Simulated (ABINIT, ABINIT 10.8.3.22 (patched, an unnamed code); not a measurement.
## A GW chain in ABINIT: SiC (Moissanite)

Aim: the G0W0 gap of SiC (Moissanite) on LDA, step by step.

Method: LDA and many-body steps on it, plane waves, in ABINIT 10.8.3.22 (patched build).

**Experimental background.**

- Gap 3.33 eV: band gap at cryogenic temperature; bulk crystal (literature value) (quoted in “Silicon carbide diodes for neutron detection”, 2020, arxiv:2009.14696).

Most raw output is cut from this account.

## (1) Starting point

It takes space group P6_3mc (No. 186, hexagonal). Conventional cell: a = 3.076 Å, b = 3.076 Å, c = 5.048 Å, α = 90.00°, β = 90.00°, γ = 120.00°. Si has 4 C at 1.87 to 1.94 Å nearest. C has 4 Si at 1.87 to 1.94 Å nearest. Farther neighbours are not listed.

As a file:

```cif
data_structure
_symmetry_space_group_name_H-M 'P6_3mc'
_symmetry_Int_Tables_number 186
_cell_length_a 3.0760
_cell_length_b 3.0760
_cell_length_c 5.0480
_cell_angle_alpha 90.000
_cell_angle_beta 90.000
_cell_angle_gamma 120.000
_cell_volume 41.36
loop_
_atom_site_label
_atom_site_type_symbol
_atom_site_symmetry_multiplicity
_atom_site_Wyckoff_symbol
_atom_site_fract_x
_atom_site_fract_y
_atom_site_fract_z
_atom_site_occupancy
Si1 Si 2 b 0.33333 0.66667 0.00000 1
C1 C 2 b 0.33333 0.66667 0.38500 1
```

The cell and positions come from the Crystallography Open Database and are kept as given unless a step says otherwise.

## (2) Ground state

This step: ABINIT 10.8.3.22 (patched build); DFT, LDA, plane waves, norm-conserving pseudopotentials.

The ground-state density comes first.

Contents of run.abi:

```
acell 3*1.0 Angstrom
rprim 
  3.075999999976 0.000000000005 0.000000000000
  -1.537999999993 2.663894142018 0.000000000000
  0.000000000000 0.000000000000 5.048000000000
ntypat 2
znucl 14 6
natom 4
typat 1 1 2 2
xred 
  0.333333333333 0.666666666667 0.000000000000
  0.666666666667 0.333333333333 0.500000000000
  0.333333333333 0.666666666667 0.385000000000
  0.666666666667 0.333333333333 0.885000000000
pp_dirpath "pseudos"
pseudos "Si.upf, C.upf"
ecut 37
ngkpt 6 6 4
nshiftk 1
shiftk 0 0 0
kptopt 1
chksymbreak 0
nband 14
occopt 1
tolvrs 1e-10
nstep 60
prtwf 0
optforces 0
optstress 0
indata_prefix "in"
outdata_prefix "out"
tmpdata_prefix "tmp"
```

Launch:

```console
$ abinit run.abi > log
```

The job ended after 33 s (1 MPI rank of Arm Neoverse N1, shared host; peak memory 0.07 GiB).

This step gave:

```yaml
total_energy: -561.3949 eV
gap: 2.222 eV
k_of_the_valence_top: 0, 0, 0
k_of_the_conduction_bottom: 0.3333, 0.3333, 0
least_direct_gap: 3.994 eV
```

The gap is indirect, with the least direct gap 1.77 eV higher.

## (3) Bands along the symmetry lines

The cheap functional maps the bands first; the places of the edges decide which points the dearer methods must see.

Contents of run.abi:

```
acell 3*1.0 Angstrom
rprim 
  3.075999999976 0.000000000005 0.000000000000
  -1.537999999993 2.663894142018 0.000000000000
  0.000000000000 0.000000000000 5.048000000000
ntypat 2
znucl 14 6
natom 4
typat 1 1 2 2
xred 
  0.333333333333 0.666666666667 0.000000000000
  0.666666666667 0.333333333333 0.500000000000
  0.333333333333 0.666666666667 0.385000000000
  0.666666666667 0.333333333333 0.885000000000
pp_dirpath "pseudos"
pseudos "Si.upf, C.upf"
ecut 37
iscf -2
irdden 1
kptopt 0
nkpt 75
kpt 
  0.00000000 0.00000000 0.00000000
  0.06250000 0.00000000 0.00000000
  0.12500000 0.00000000 0.00000000
  0.18750000 0.00000000 0.00000000
  0.25000000 0.00000000 0.00000000
  0.31250000 0.00000000 0.00000000
  0.37500000 0.00000000 0.00000000
  0.43750000 0.00000000 0.00000000
  0.50000000 0.00000000 0.00000000
  0.47916667 0.04166667 0.00000000
  0.45833333 0.08333333 0.00000000
  0.43750000 0.12500000 0.00000000
  0.41666666 0.16666666 0.00000000
  0.39583333 0.20833333 0.00000000
  0.37500000 0.25000000 0.00000000
  0.35416666 0.29166666 0.00000000
  0.33333333 0.33333333 0.00000000
  0.29166666 0.29166666 0.00000000
  0.25000000 0.25000000 0.00000000
  0.20833333 0.20833333 0.00000000
  0.16666666 0.16666666 0.00000000
  0.12500000 0.12500000 0.00000000
  0.08333333 0.08333333 0.00000000
  0.04166667 0.04166667 0.00000000
  0.00000000 0.00000000 0.00000000
  0.00000000 0.00000000 0.06250000
  0.00000000 0.00000000 0.12500000
  0.00000000 0.00000000 0.18750000
  0.00000000 0.00000000 0.25000000
  0.00000000 0.00000000 0.31250000
  0.00000000 0.00000000 0.37500000
  0.00000000 0.00000000 0.43750000
  0.00000000 0.00000000 0.50000000
  0.06250000 0.00000000 0.50000000
  0.12500000 0.00000000 0.50000000
  0.18750000 0.00000000 0.50000000
  0.25000000 0.00000000 0.50000000
  0.31250000 0.00000000 0.50000000
  0.37500000 0.00000000 0.50000000
  0.43750000 0.00000000 0.50000000
  0.50000000 0.00000000 0.50000000
  0.47916667 0.04166667 0.50000000
  0.45833333 0.08333333 0.50000000
  0.43750000 0.12500000 0.50000000
  0.41666666 0.16666666 0.50000000
  0.39583333 0.20833333 0.50000000
  0.37500000 0.25000000 0.50000000
  0.35416666 0.29166666 0.50000000
  0.33333333 0.33333333 0.50000000
  0.29166666 0.29166666 0.50000000
  0.25000000 0.25000000 0.50000000
  0.20833333 0.20833333 0.50000000
  0.16666666 0.16666666 0.50000000
  0.12500000 0.12500000 0.50000000
  0.08333333 0.08333333 0.50000000
  0.04166667 0.04166667 0.50000000
  0.00000000 0.00000000 0.50000000
  0.50000000 0.00000000 0.50000000
  0.50000000 0.00000000 0.43750000
  0.50000000 0.00000000 0.37500000
  0.50000000 0.00000000 0.31250000
  0.50000000 0.00000000 0.25000000
  0.50000000 0.00000000 0.18750000
  0.50000000 0.00000000 0.12500000
  0.50000000 0.00000000 0.06250000
  0.50000000 -0.00000000 0.00000000
  0.33333333 0.33333333 0.50000000
  0.33333333 0.33333333 0.43750000
  0.33333333 0.33333333 0.37500000
  0.33333333 0.33333333 0.31250000
  0.33333333 0.33333333 0.25000000
  0.33333333 0.33333333 0.18750000
  0.33333333 0.33333333 0.12500000
  0.33333333 0.33333333 0.06250000
  0.33333333 0.33333333 0.00000000
istwfk *1
nband 15
nbdbuf 2
tolwfr 1e-08
nstep 40
prtwf 0
prtvol 0
indata_prefix "in"
outdata_prefix "out"
tmpdata_prefix "tmp"
```

Launch:

```console
$ abinit run.abi > log
```

The job ended after 70 s (1 MPI rank; peak memory 0.11 GiB).

Numbers from this step:

* gap: 2.222 eV
* k of the valence top: 0, 0, 0
* k of the conduction bottom: 0.3333, 0.3333, 0
* least direct gap: 3.994 eV

The gap is 2.222 eV, as in the run before at this level.

The electronic bands at the labelled points (eV, zero at the top of the highest filled band; v1 is the highest filled band, c1 the lowest empty one):

```tsv
point	v4	v3	v2	v1	c1	c2	c3	c4
Γ	-1.56	-0.27	-0.27	0.00	4.58	6.03	6.41	6.41
halfway	-3.19	-2.75	-0.93	-0.90	3.80	5.65	6.94	7.61
M	-5.45	-3.55	-3.29	-1.49	2.50	4.13	6.68	7.14
halfway	-5.50	-4.80	-3.36	-2.83	3.17	4.87	7.43	8.21
K	-6.49	-4.13	-4.05	-4.05	2.22	7.86	8.55	8.55
halfway	-4.34	-3.06	-1.74	-1.18	5.01	5.55	6.72	6.87
Γ	-1.56	-0.27	-0.27	0.00	4.58	6.03	6.41	6.41
halfway	-1.39	-1.39	-0.49	-0.49	4.86	6.53	6.53	6.77
A	-0.96	-0.96	-0.96	-0.96	5.65	5.65	7.08	7.08
halfway	-3.08	-3.08	-1.96	-1.96	4.28	4.28	7.04	7.04
L	-2.69	-2.69	-2.34	-2.34	3.11	3.11	4.90	4.90
halfway	-4.47	-4.47	-1.95	-1.95	4.07	4.07	6.02	6.02
H	-5.89	-5.89	-1.76	-1.76	4.77	4.77	5.87	5.87
halfway	-3.20	-3.20	-2.66	-2.66	4.95	4.95	7.25	7.25
A	-0.96	-0.96	-0.96	-0.96	5.65	5.65	7.08	7.08
jump to L	-2.69	-2.69	-2.34	-2.34	3.11	3.11	4.90	4.90
halfway	-4.17	-3.32	-2.35	-1.90	2.84	3.13	6.32	6.75
M	-5.45	-3.55	-3.29	-1.49	2.50	4.13	6.68	7.14
jump to H	-5.89	-5.89	-1.76	-1.76	4.77	4.77	5.87	5.87
halfway	-6.69	-4.78	-2.85	-2.85	3.41	6.28	6.28	7.56
K	-6.49	-4.13	-4.05	-4.05	2.22	7.86	8.55	8.55
```

## (4) Empty states on the mesh, 3×3×2 mesh, 49 bands

The sums over transitions need many empty states on a uniform mesh; this step solves for them.

Contents of run.abi:

```
acell 3*1.0 Angstrom
rprim 
  3.075999999976 0.000000000005 0.000000000000
  -1.537999999993 2.663894142018 0.000000000000
  0.000000000000 0.000000000000 5.048000000000
ntypat 2
znucl 14 6
natom 4
typat 1 1 2 2
xred 
  0.333333333333 0.666666666667 0.000000000000
  0.666666666667 0.333333333333 0.500000000000
  0.333333333333 0.666666666667 0.385000000000
  0.666666666667 0.333333333333 0.885000000000
pp_dirpath "pseudos"
pseudos "Si.upf, C.upf"
ecut 37
ngkpt 3 3 2
nshiftk 1
shiftk 0 0 0
kptopt 1
chksymbreak 0
iscf -2
irdden 1
istwfk *1
nband 49
nbdbuf 4
tolwfr 1e-09
nstep 60
prtvol 0
indata_prefix "in"
outdata_prefix "out"
tmpdata_prefix "tmp"
```

Launch:

```console
$ abinit run.abi > log
```

Run time: 25 s. Hardware: 1 MPI rank; peak memory 0.07 GiB.

This step gave:

```yaml
gap: 2.222 eV
k_of_the_valence_top: 0, 0, 0
k_of_the_conduction_bottom: 0.3333, 0.3333, 0
least_direct_gap: 4.311 eV
k_points_computed: 6
lowest_point_of_the_top_converged_band_above_the_valence_top: 40.57 eV
```

On this mesh the gap is 2.222 eV.

## (5) Screening, 3×3×2 mesh, 45 bands, screening to 119.7 eV

The RPA dielectric matrix is built and inverted for each q.

This step: RPA screening on LDA, plane waves, norm-conserving pseudopotentials.

run.abi, as its differences from that of step 4:

```diff
@@ -22,10 +22,11 @@
 chksymbreak 0
-iscf -2
-irdden 1
 istwfk *1
-nband 49
-nbdbuf 4
-tolwfr 1e-09
-nstep 60
-prtvol 0
+occopt 1
+irdwfk 1
+optdriver 3
+nband 45
+ecuteps 4.4
+inclvkb 2
+awtr 1
+symchi 1
 indata_prefix "in"
```

Launch:

```console
$ abinit run.abi > log
```

Elapsed: 13 s, on 1 MPI rank; peak memory 0.13 GiB.

This step gave:

```
ε∞ with local fields, on this mesh, along the program's q direction : 8.798
the same without local fields                                       : 9.630
plasma frequency                                                    : 23.09 eV
plane waves in the screening matrix                                 : 135
```

Local fields lower ε∞ by 9 %. On a Γ-centred mesh this coarse the value itself is usually too large, while a short band sum pulls it down.

## (6) Self-energy, 3×3×2 mesh, 45 bands, screening to 119.7 eV

The self-energy is evaluated for the states that the input lists, and the levels follow from it, in one-shot runs by the linearised quasiparticle equation.

This step: G0W0 on LDA, plane waves, norm-conserving pseudopotentials.

run.abi, as its differences from that of step 5:

```diff
@@ -25,8 +25,19 @@
 irdwfk 1
-optdriver 3
+optdriver 4
 nband 45
+gwcalctyp 0
+ecutsigx 37
+symsigma 1
+nkptgw 3
+kptgw 
+  0.0000000000 0.0000000000 0.0000000000
+  0.3333333333 0.3333333333 0.0000000000
+  0.3333333333 0.0000000000 0.0000000000
+bdgw 
+  6 10
+  7 10
+  7 10
 ecuteps 4.4
-inclvkb 2
-awtr 1
-symchi 1
+irdscr 1
+ppmodel 1
 indata_prefix "in"
```

Launch:

```console
$ abinit run.abi > log
```

Wall time 12 s (1 MPI rank); peak memory 0.14 GiB.

This step gave:

* G0W0 gap on the points computed: 2.796 eV
* starting gap on the mesh: 2.222 eV
* k of the valence top: 0, 0, 0
* k of the conduction bottom: 0.3333, 0.3333, 0
* Z at the valence top: 0.801
* Z at the conduction bottom: 0.83
* least direct G0W0 gap on the computed points: 5.232 eV

The gap on the mesh goes from 2.22 eV to 2.80 eV, a correction of +0.57 eV.

Limits: finite bands, cutoff and mesh; coarse k mesh. v1 is the top filled band, c1 the lowest empty one. The levels before and after the correction (eV, zero at the valence-band top of each column):

```tsv
	conduction bottom	valence top
Kohn-Sham	2.22	0.00
G0W0	2.80	0.00
```

```tsv
	level	energy (eV)
Kohn-Sham	Γ v3-v2	-0.273
Kohn-Sham	Γ v1	0.000
Kohn-Sham	Γ c1	4.582
Kohn-Sham	Γ c2	6.034
Kohn-Sham	(0.333 0.333 0) v2-v1	-4.051
Kohn-Sham	(0.333 0.333 0) c1	2.222
Kohn-Sham	(0.333 0.333 0) c2	7.861
G0W0	Γ v3-v2	-0.384
G0W0	Γ v1	0.000
G0W0	Γ c1	5.345
G0W0	Γ c2	6.728
G0W0	(0.333 0.333 0) v2-v1	-4.507
G0W0	(0.333 0.333 0) c1	2.796
G0W0	(0.333 0.333 0) c2	8.907
```

## (7) Where the time went

Times are wall times on 1 MPI rank of Arm Neoverse N1, shared host, good to a factor of about two.

```tsv
step	time	share	memory (GiB)
ground state	33 s	22 %	0.07
bands along the symmetry lines	70 s	46 %	0.11
empty states on the mesh	25 s	16 %	0.07
screening	13 s	8 %	0.13
self-energy	12 s	8 %	0.14
```

## (8) Summary of results

```
LDA gap              : 2.22 eV, indirect
G0W0 gap on the mesh : 2.80 eV
GW settings          : 3×3×2 mesh, 45 bands, screening to 119.7 eV, Godby-Needs plasmon pole
known limits         : not at the basis limit; coarse k mesh
```

In words: G0W0 moves the gap on the mesh from 2.22 eV to 2.80 eV (+0.57 eV), with Z of 0.80 and 0.83 at the edges. Local fields lower the RPA ε∞ on this mesh from 9.63 to 8.80; a Γ-centred mesh this coarse tends to raise both, most where the direct gap is narrow, while a short band sum lowers them. Only 3 of the mesh's irreducible points were corrected, so a valley elsewhere could overtake. The dearest step here is «bands along the symmetry lines». Against experiment, by G0W0@LDA: the gap of 2.80 eV lies −0.53 eV from the measured 3.33 eV (kind not stated, quoted 2020). The calculation has static nuclei and no excitons; a measured gap holds zero-point and thermal motion, which mostly lowers it. Bands and cutoff are finite, so the gap is not at the basis limit. The miss can reach some tenths of an eV and take either sign; the mesh is an error of its own. In the G0W0 run levels were corrected at 3 k points alone, so a gap called «on the mesh» is the least over those, and an edge elsewhere would be missed. The 3×3×2 mesh is coarse for this cell, which bears on the long-range parts of exchange and screening.

[Paths, hosts, dates, memory and timing lines, banners, echoed tables and standing remarks are left out of the program output.]

[Logs are printed without paths, hosts, clocks, repeated set-up lines and the standing remarks that a program may print on its own settings, such as how far it seeks lower states.]

[Runs of the session that timed out or met a known fault of the program may be left out.]

[Hosts, paths, dates, database ids (printed as entryN), source tags and the programs' standing remarks are cut or masked in the printed files.]

[G0W0 gaps are taken among the corrected bands and points alone; a level outside them can change the order at an edge.]

[Where the unnamed code stands beside ABINIT at settings called matched, ABINIT's density can come from a denser mesh and the files from another edition; pairs whose starting gaps differed by over 0.03 eV were left out, so agreement reads better than it is.]
